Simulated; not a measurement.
# Sc (P6_3/mmc, 2 atoms in the cell): stress along the axis against strain, fitted and tested on a withheld row

System: Sc (P6_3/mmc, 2 atoms in the cell), 2 Sc in the cell. From the study “Sc (P6_3/mmc, 2 atoms in the cell) under uniaxial strain along c”.

Method: DFT LDA, scalar-relativistic, plane waves, PAW; PAW set soft_1. Settings shared by all rows: cutoff 420 eV, 15×15×8 k-mesh. The PAW files were made for PBE; the program adapts parts of them to the functional of the run, but their partial waves stay those of PBE, an approximation that was not tested in this session. Only the zone centre was solved, so an instability at another wavevector cannot show here.

Stress is positive in compression; energies are extrapolated to zero smearing, and E0 is that at rest; the edges not held and the atoms are relaxed in each cell; all runs use 15×15×8 k points and Methfessel-Paxton smearing of 0.2 eV.

The table, with one value held back:

```csv
strain (%),stress along the axis (GPa)
-4,4.123
-3,3.050
-2,2.003
-1,0.983
0,-0.008
1,-0.964
2,?
3,-2.737
4,-3.544
```

**Question.** Choose a law, fit it, and give the withheld stress along the axis (strain = 2 %).

**Law.** Hooke's law makes the stress proportional to the strain at first, and higher-order elasticity bends the line, so a cubic is fitted; stress is positive in compression. In symbols, σ = c0 + c1 x + c2 x² + c3 x³, x in %, with stress along the axis in GPa.

**Fit.** Least squares on 8 rows gives c0 = -0.0094107, c1 = -0.97297, c2 = 0.018619 and c3 = 9.1663e-4.

```csv
strain (%),computed,fit,computed − fit
-4,4.123,4.1217,0.0013
-3,3.050,3.0523,-0.0023
-2,2.003,2.0037,-0.0007
-1,0.983,0.9813,0.0017
0,-0.008,-0.0094,0.0014
1,-0.964,-0.9628,-0.0012
3,-2.737,-2.7360,-0.0010
4,-3.544,-3.5447,0.0007
```

The slope at zero strain gives a Young’s modulus of −100 c1 = 97.3 GPa along c.

**Prediction.** At strain = 2 % the law predicts -1.8735 GPa. The computed value is -1.877 GPa, 0.0035 below the prediction (0.2 % of it). The row lies between fitted rows, so this is an interpolation. The miss is 2.5 times the rms residual of the fit, 0.0014.

Wall times in the study that this comes from, which may hold more runs than are used here (LDA, Sc, 2 atoms, k-mesh 15×15×8, cutoff 420 eV), all on 4 threads of Intel Xeon at 2.50GHz (Skylake/Cascade Lake), shared host:

| run | runs | wall time |
| --- | --- | --- |
| cell relaxation | 11 | 13 to 39 s each |
| DFPT phonons | 9 | 38 to 61 s each |

[Logs are printed without paths, hosts, clocks, repeated set-up lines and the standing remarks that a program may print on its own settings, such as how far it seeks lower states.]

[Hosts, paths, dates, database ids (printed as entryN), source tags and the programs' standing remarks are cut or masked in the printed files.]
